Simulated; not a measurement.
**V_S-Na_Cd in CdS (P6_3mc), charge +1**

Aim: the structure, spin and electronic states of V_S-Na_Cd in CdS (P6_3mc) with charge +1. The model is a cell of 72 host atoms with 1 site emptied and Na put on another atom's site.

Main program and level: unnamed code; plane-wave PAW DFT, r2SCAN; relaxation and single points of a defect supercell at fixed charge in a uniform background.

**1. Set-up**

The cell holds 71 atoms: 35 Cd, 35 S and 1 Na. Cell: a = 12.492 Å, b = 12.492 Å, c = 13.535 Å, α = 90.0°, β = 90.0°, γ = 120.0°. It derives from CdS (space group P6_3mc). Nearest the centre at fractional (0.500, 0.333, 0.469): Na30 at 1.27 Å, S32 at 3.20 Å, Cd33 at 3.20 Å, S3 at 3.21 Å, Cd61 at 3.21 Å, Cd37 at 3.21 Å, S27 at 3.21 Å, Cd36 at 3.99 Å. The cell carries charge +1.

Known beforehand: the electronic dielectric constant, (6.29, 6.29, 6.38), and the static one, (9.82, 9.82, 10.49), computed on the host (DFPT, PBEsol, on the r2SCAN cell), and a cell off the functional's own equilibrium shifts the ionic part.

The cell's shortest repeat is 12.5 Å.

**2. Relaxation, r2SCAN**

Random displacements of about 0.05 Å break the site symmetry at the start, so that the relaxation can reach a distorted minimum if there is one. Forces are taken at one point at (¼, ¼, ¼). The cell holds 1 electron fewer than the neutral one, with a uniform background that keeps it neutral on the whole.

Input file qp1.relax/input.yaml:

```yaml
crystal:
  lattice:
    - [12.49167814, -9.0e-08, 0.0]
    - [-6.245839, 10.81811065, 0.0]
    - [0.0, 0.0, 13.53501593]
  atoms:
    - { symbol: Cd, position: [0.22222222, 0.11111111, 0.25005261] }
    - { symbol: Cd, position: [0.11111111, 0.22222222, 5.261e-05] }
    - { symbol: S, position: [0.22222222, 0.11111111, 0.43844739] }
    - { symbol: S, position: [0.11111111, 0.22222222, 0.18844739] }
    - { symbol: Cd, position: [0.22222222, 0.11111111, 0.75005261] }
    - { symbol: Cd, position: [0.11111111, 0.22222222, 0.50005261] }
    - { symbol: S, position: [0.22222222, 0.11111111, 0.93844739] }
    - { symbol: S, position: [0.11111111, 0.22222222, 0.68844739] }
    - { symbol: Cd, position: [0.22222222, 0.44444444, 0.25005261] }
    - { symbol: Cd, position: [0.11111111, 0.55555556, 5.261e-05] }
    - { symbol: S, position: [0.22222222, 0.44444444, 0.43844739] }
    - { symbol: S, position: [0.11111111, 0.55555556, 0.18844739] }
    - { symbol: Cd, position: [0.22222222, 0.44444444, 0.75005261] }
    - { symbol: Cd, position: [0.11111111, 0.55555556, 0.50005261] }
    - { symbol: S, position: [0.22222222, 0.44444444, 0.93844739] }
    - { symbol: S, position: [0.11111111, 0.55555556, 0.68844739] }
    - { symbol: Cd, position: [0.22222222, 0.77777778, 0.25005261] }
    - { symbol: Cd, position: [0.11111111, 0.88888889, 5.261e-05] }
    - { symbol: S, position: [0.22222222, 0.77777778, 0.43844739] }
    - { symbol: S, position: [0.11111111, 0.88888889, 0.18844739] }
    - { symbol: Cd, position: [0.22222222, 0.77777778, 0.75005261] }
    - { symbol: Cd, position: [0.11111111, 0.88888889, 0.50005261] }
    - { symbol: S, position: [0.22222222, 0.77777778, 0.93844739] }
    - { symbol: S, position: [0.11111111, 0.88888889, 0.68844739] }
    - { symbol: Cd, position: [0.55555556, 0.11111111, 0.25005261] }
    - { symbol: Cd, position: [0.44444444, 0.22222222, 5.261e-05] }
    - { symbol: S, position: [0.55555556, 0.11111111, 0.43844739] }
    - { symbol: S, position: [0.44444444, 0.22222222, 0.18844739] }
    - { symbol: Cd, position: [0.55555556, 0.11111111, 0.75005261] }
    - { symbol: Na, position: [0.44444444, 0.22222222, 0.50005261] }
    - { symbol: S, position: [0.55555556, 0.11111111, 0.93844739] }
    - { symbol: S, position: [0.44444444, 0.22222222, 0.68844739] }
    - { symbol: Cd, position: [0.55555556, 0.44444444, 0.25005261] }
    - { symbol: Cd, position: [0.44444444, 0.55555556, 5.261e-05] }
    - { symbol: S, position: [0.44444444, 0.55555556, 0.18844739] }
    - { symbol: Cd, position: [0.55555556, 0.44444444, 0.75005261] }
    - { symbol: Cd, position: [0.44444444, 0.55555556, 0.50005261] }
    - { symbol: S, position: [0.55555556, 0.44444444, 0.93844739] }
    - { symbol: S, position: [0.44444444, 0.55555556, 0.68844739] }
    - { symbol: Cd, position: [0.55555556, 0.77777778, 0.25005261] }
    - { symbol: Cd, position: [0.44444444, 0.88888889, 5.261e-05] }
    - { symbol: S, position: [0.55555556, 0.77777778, 0.43844739] }
    - { symbol: S, position: [0.44444444, 0.88888889, 0.18844739] }
    - { symbol: Cd, position: [0.55555556, 0.77777778, 0.75005261] }
    - { symbol: Cd, position: [0.44444444, 0.88888889, 0.50005261] }
    - { symbol: S, position: [0.55555556, 0.77777778, 0.93844739] }
    - { symbol: S, position: [0.44444444, 0.88888889, 0.68844739] }
    - { symbol: Cd, position: [0.88888889, 0.11111111, 0.25005261] }
    - { symbol: Cd, position: [0.77777778, 0.22222222, 5.261e-05] }
    - { symbol: S, position: [0.88888889, 0.11111111, 0.43844739] }
    - { symbol: S, position: [0.77777778, 0.22222222, 0.18844739] }
    - { symbol: Cd, position: [0.88888889, 0.11111111, 0.75005261] }
    - { symbol: Cd, position: [0.77777778, 0.22222222, 0.50005261] }
    - { symbol: S, position: [0.88888889, 0.11111111, 0.93844739] }
    - { symbol: S, position: [0.77777778, 0.22222222, 0.68844739] }
    - { symbol: Cd, position: [0.88888889, 0.44444444, 0.25005261] }
    - { symbol: Cd, position: [0.77777778, 0.55555556, 5.261e-05] }
    - { symbol: S, position: [0.88888889, 0.44444444, 0.43844739] }
    - { symbol: S, position: [0.77777778, 0.55555556, 0.18844739] }
    - { symbol: Cd, position: [0.88888889, 0.44444444, 0.75005261] }
    - { symbol: Cd, position: [0.77777778, 0.55555556, 0.50005261] }
    - { symbol: S, position: [0.88888889, 0.44444444, 0.93844739] }
    - { symbol: S, position: [0.77777778, 0.55555556, 0.68844739] }
    - { symbol: Cd, position: [0.88888889, 0.77777778, 0.25005261] }
    - { symbol: Cd, position: [0.77777778, 0.88888889, 5.261e-05] }
    - { symbol: S, position: [0.88888889, 0.77777778, 0.43844739] }
    - { symbol: S, position: [0.77777778, 0.88888889, 0.18844739] }
    - { symbol: Cd, position: [0.88888889, 0.77777778, 0.75005261] }
    - { symbol: Cd, position: [0.77777778, 0.88888889, 0.50005261] }
    - { symbol: S, position: [0.88888889, 0.77777778, 0.93844739] }
    - { symbol: S, position: [0.77777778, 0.88888889, 0.68844739] }
  host:
    repeats: [3, 3, 2]
    atoms:
      - { symbol: Cd, position: [0.66666667, 0.33333333, 0.50010522] }
      - { symbol: Cd, position: [0.33333333, 0.66666667, 0.00010522] }
      - { symbol: S, position: [0.66666667, 0.33333333, 0.87689478] }
      - { symbol: S, position: [0.33333333, 0.66666667, 0.37689478] }
total_charge: 1
basis:
  ecutwfc: 500
  xc_grid: 2
hamiltonian:
  xc: r2scan
  pseudopotentials: { kind: paw, paw: { folder: soft_1 } }
kpoints:
  mp_grid: { grid: [1, 1, 1], shift: [0.25, 0.25, 0.25] }
scf:
  occupations: { method: fixed }
  max_iter: 100
output:
  forces: true
  charged_corrections:
    epsilon: [6.29, 6.29, 6.38]
    static_epsilon: [9.82, 9.82, 10.49]
    defect_position: [0.5, 0.333333, 0.46925]
relax:
  f_tol: 0.02
  max_steps: 80
  random_displacement: { amplitude: 0.05, seed: 6456 }
checkpoint:
  write: "../qp1.relax.run"
  compress: false
  write_wavefunctions: true
  write_every: 100000
```

Command:

```
> dft run input.yaml --threads 32 --pin off --max-ram 56524MiB --backend cuda --events-out ev --progress --plain --runs-dir out --max-vram 78GiB
```

The log of the run:

```text
Engine: dft, aarch64-unknown-linux-gnu
[...]
Pseudopotential: Cd, paw, valence charge 20, recommended cutoff 500 eV (meta_gga), soft_1/Cd.paw
Pseudopotential: S, paw, valence charge 6, recommended cutoff 500 eV (meta_gga), soft_1/S.paw
Pseudopotential: Na, paw, valence charge 9, recommended cutoff 500 eV (meta_gga), soft_1/Na.paw
Functional definition: r2SCAN
[...]
Crystal: 71 atoms, lattice volume = 1829.073 Å³
Basis set: ecut = 500 eV, 46549 PW (Γ), exchange–correlation on 192×192×200 points (8 copies of the dense FFT grid, shifted against one another)
Bands: 551, of which v1, the nominal top of the filled ones, is band 459 counted from 1 (458 counted from 0)
[...]
Functional: x = r2scan, c = r2scan; τ floored in thin density (d = 2e-4 eV/Å³)
[...]
SCF iter   1: F=—  HF=-322644.769139 eV  |F-HF|=—  |Δ(HF+E_count)|=         —  Δρ=3.43e-2  dr2=1.96e1  dr2_τ=5.04e-1  ethr=2.13e-3  ⟨swp⟩=1.0  Hψ=2190  notcnv=0  defer=88
[...]
SCF iter   2: F=—  HF=-322642.315703 eV  |F-HF|=—  |Δ(HF+E_count)|=    2.45e0  Δρ=1.59e-2  dr2=4.56e0  dr2_τ=3.77e-1  ethr=2.13e-3  ⟨swp⟩=3.0  Hψ=786  notcnv=0  defer=90
[...]
SCF 1 converged in 8 iterations: F = -322642.906830 eV  dr2 = 3.29e-6
[...]
relax step   1: F+E_penalty+E_count = -322642.90682958 eV  Δ(F+E_penalty+E_count) = +0.000e0 eV  max|allowed force component| = 1.140e0 eV/Å  Δτ_max = 0.0000 Å  (8 SCF iters, dr2 threshold 1.00e-5 eV, [...]
[...]
SCF iter   1: F=—  HF=-322640.315870 eV  |F-HF|=—  |Δ(HF+E_count)|=         —  Δρ=6.12e-3  dr2=6.52e-1  dr2_τ=1.51e1  ethr=6.87e-5  ⟨swp⟩=2.0  Hψ=2017  notcnv=0  defer=90
[...]
SCF iter   2: F=—  HF=-322644.217282 eV  |F-HF|=—  |Δ(HF+E_count)|=    3.90e0  Δρ=2.29e-3  dr2=5.07e-2  dr2_τ=1.35e-2  ethr=6.87e-5  ⟨swp⟩=5.0  Hψ=1216  notcnv=0  defer=90
[...]
SCF 9 converged in 2 iterations: F = -322644.922862 eV  dr2 = 2.67e-8
[...]
```

It took 12 s on 1 × NVIDIA GB200 with 32 threads of Arm Neoverse V2, shared host; peak memory 2.8 GiB; 34 s of CPU time.

Relaxation path:

| step | energy less that of the first step (eV) | largest force component (eV/Å) |
| --- | --- | --- |
| 1 | 0.0000 | 1.1399 |
| 2 | -1.3348 | 0.7268 |
| 3 | -1.7687 | 0.4274 |
| 4 | -1.9560 | 0.1794 |
| 5 | -2.0085 | 0.0517 |
| 6 | -2.0108 | 0.0941 |
| 7 | -2.0160 | 0.0127 |
| 8 | -2.0160 | 0.0127 |

The atoms that moved most (Å, from the sites as typed, ahead of the random displacement, the mean shift of all atoms taken out):

| atom | dx | dy | dz | length |
| --- | --- | --- | --- | --- |
| Cd33 | 0.011 | -0.067 | -0.803 | 0.806 |
| Cd37 | -0.552 | 0.317 | 0.255 | 0.686 |
| Cd61 | 0.536 | 0.316 | 0.260 | 0.674 |
| Cd36 | 0.007 | -0.074 | 0.130 | 0.150 |
| S38 | -0.006 | 0.002 | 0.146 | 0.146 |
| Na30 | -0.013 | 0.140 | -0.023 | 0.142 |
| S28 | 0.000 | -0.116 | -0.024 | 0.119 |
| Cd26 | -0.010 | -0.096 | -0.062 | 0.114 |

The largest force component ends at 0.0127 eV/Å, within the tolerance of 0.02 eV/Å. The energy fell by 2.02 eV, counted from the randomly displaced start.

The atoms nearest to the centre after the run:

| atom | distance (Å) |
| --- | --- |
| Na30 | 1.130 |
| S27 | 3.204 |
| S3 | 3.216 |
| S32 | 3.255 |
| Cd61 | 3.840 |
| Cd37 | 3.845 |
| Cd33 | 3.940 |
| S28 | 4.046 |
| Cd36 | 4.089 |

**3. Single point on the relaxed structure**

The relaxed structure is kept and the sampling changed to a 2×2×2 shifted mesh. This run also reports how far each state near the gap is spread.

The sampling is now a 2×2×2 shifted mesh.

Input file qp1.point/input.yaml:

```yaml
crystal:
  checkpoint: "../qp1.relax.run"
  host: checkpoint
total_charge: 1
basis:
  ecutwfc: 500
  xc_grid: 2
hamiltonian:
  xc: r2scan
  pseudopotentials: { kind: paw, paw: { folder: soft_1 } }
kpoints:
  mp_grid: { grid: [2, 2, 2], shift: [0.5, 0.5, 0.5] }
scf:
  occupations: { method: fermi_dirac, width: 0.01 }
  max_iter: 100
output:
  forces: true
  eigenvalues: true
  charged_corrections:
    epsilon: [6.29, 6.29, 6.38]
    static_epsilon: [9.82, 9.82, 10.49]
    defect_position: [0.5, 0.333333, 0.46925]
  eigenstates: { localisation: true }
  populations: true
checkpoint:
  read: "../qp1.relax.run"
  write: "../qp1.point.run"
  compress: false
  write_wavefunctions: false
  write_every: 100000
```

The log of the run:

```text
crystal.checkpoint: the structure is that of <dir>, a `relax` run, at its step 8: its result, under r2scan at a charge of 1 e; 71 atoms read, 0 with a starting moment; crystal.structure_sha256 for thi [...]
[...]
Crystal: 71 atoms, lattice volume = 1829.073 Å³
Basis set: ecut = 500 eV, 46549 PW (Γ), exchange–correlation on 192×192×200 points (8 copies of the dense FFT grid, shifted against one another)
Bands: 551, of which v1, the nominal top of the filled ones, is band 459 counted from 1 (458 counted from 0)
[...]
SCF iter   2: F=—  HF=-322644.154351 eV  |F-HF|=—  |Δ(HF+E_count)|=   1.78e-2  Δρ=4.06e-4  dr2=2.62e-3  dr2_τ=5.42e-5  ethr=1.10e-6  ⟨swp⟩=1.5  Hψ=2546  notcnv=0  defer=2
[...]
SCF iter   5: F=—  HF=-322644.179457 eV  |F-HF|=—  |Δ(HF+E_count)|=   4.75e-6  Δρ=1.05e-5  dr2=1.61e-6  dr2_τ=6.08e-8  ethr=1.17e-9  ⟨swp⟩=2.0  Hψ=3724  notcnv=0  defer=2
SCF iter   6: F=—  HF=-322644.179457 eV  |F-HF|=—  |Δ(HF+E_count)|=   7.74e-9  Δρ=2.04e-6  dr2=1.19e-7  dr2_τ=6.30e-9  ethr=1.75e-10  ⟨swp⟩=2.8  Hψ=4268  notcnv=0  defer=2
[...]
SCF 1 converged in 7 iterations: F = -322644.179457 eV  dr2 = 1.69e-8
[...]
SCF converged after 7 iterations
[...]
--- Löwdin populations: 71 sites ---
[...]
spilling = 0.006924 (of n_electrons = 918.000000)
[...]
```

Wall time 7.8 s (1 × NVIDIA GB200 with 32 threads); peak memory 4.2 GiB; 79 s of CPU time.

The column dr2 measures how far the density is from self-consistency, as an energy; F and HF (Harris–Foulkes) agree once it is small.

Under r2SCAN at a 2×2×2 shifted mesh the largest force component on this structure is 0.03 eV/Å.

From eigenstates.tsv, first k-point; energies on the run's zero. The participation number counts the atoms that a state is spread over, of 71; bands count from 0.

| spin | band | energy (eV) | occupation | participation | largest share on | share |
| --- | --- | --- | --- | --- | --- | --- |
| both | 453 | 5.660 | 2.00 | 42.8 | S32 | 0.06 |
| both | 454 | 5.686 | 2.00 | 41.6 | S32 | 0.06 |
| both | 455 | 5.709 | 2.00 | 40.9 | S27 | 0.06 |
| both | 456 | 5.752 | 2.00 | 31.5 | S3 | 0.11 |
| both | 457 | 5.879 | 2.00 | 40.9 | S3 | 0.05 |
| both | 458 | 5.925 | 2.00 | 32.0 | S27 | 0.08 |
| both | 459 | 8.665 | 0.00 | 47.8 | Cd61 | 0.07 |
| both | 460 | 9.161 | 0.00 | 25.4 | Cd37 | 0.10 |
| both | 461 | 9.266 | 0.00 | 41.4 | Cd37 | 0.08 |
| both | 462 | 9.428 | 0.00 | 47.6 | Cd36 | 0.06 |
| both | 463 | 9.568 | 0.00 | 37.0 | Cd61 | 0.10 |

Under r2SCAN at the first k-point of a 2×2×2 shifted mesh, the highest filled state is spread over 32 of 71 atoms, and the lowest empty one, 2.74 eV above it, is spread over 48 of 71 atoms.

From the caveats of place-levels on the r2SCAN run of this state at a 2×2×2 shifted mesh, each cut to its opening words:

- charge +1: it parts from the run at its places by a charge that spreads by about 3.2 Å along one vector (1.9 Å or more is wide), by its potential at epsilon [6.29, 6.29, [...]
- charge +1: the far atoms show a dipole or second moment of the defect's charge, for which the correction takes or leaves out 0.102 eV: further moments aren't read, and [...]

**4. Summary of results**

```json
{
 "charge": "+1",
 "total moment": "none, the run has no spin polarisation",
 "energy gained in the first finished relaxation of this state as set up": "2.02 eV, from the randomly displaced start",
 "largest displacement from the ideal sites": "0.81 Å",
 "atoms nearest to the centre": "Na 1.13, S 3.20, S 3.22, S 3.26, Cd 3.84, Cd 3.85 Å",
 "highest filled state at the first k-point": "spread over 32 of 71 atoms",
 "lowest empty state at the first k-point": "2.74 eV above it, spread over 48 of 71 atoms"
}
```

At charge +1 the cell relaxes by 2.02 eV from its start (a figure that depends in part on that start) in its first finished relaxation; after the last one (r2SCAN) atoms stand up to 0.81 Å from the ideal sites; at the first k-point the highest filled state is spread over 32 of 71 atoms and the lowest empty one lies 2.74 eV above it. place-levels (r2SCAN) holds charge +1 at 0 μB (lowest) and 2 μB (1.88 eV over the lowest), and puts (+2/+1) at 0.00 eV (with band filling) and (+1/0) at 1.69 eV (no change of the lowest state) above the valence top, with a gap of 1.63 eV. The energy fell by 2.016 eV from the randomly displaced start; against the sites as typed, Cd33 ends farthest off, by 0.81 Å, once the mean shift is taken out. Against a neutral run at the same places, place-levels reads the difference in charge as wide (3.24 Å where it is widest against the cell, wide from 1.87 Å); the carrier so read can be that of either run. What this leaves open: r2SCAN makes the gap too small and tends to spread out bound carriers; spin–orbit coupling, which can matter with heavy atoms, is left out.

[Logs are printed without paths, hosts, clocks, repeated set-up lines and the standing remarks that a program may print on its own settings, such as how far it seeks lower states.]

[Hosts, paths, dates, database ids (printed as entryN), source tags and the programs' standing remarks are cut or masked in the printed files.]

[A defect's name tells the site on which it was built; relaxed atoms can leave that site.]

[For some hosts the program warned that the k-mesh of the response run may be too coarse for force constants and the static dielectric constant; such warnings are not shown here.]
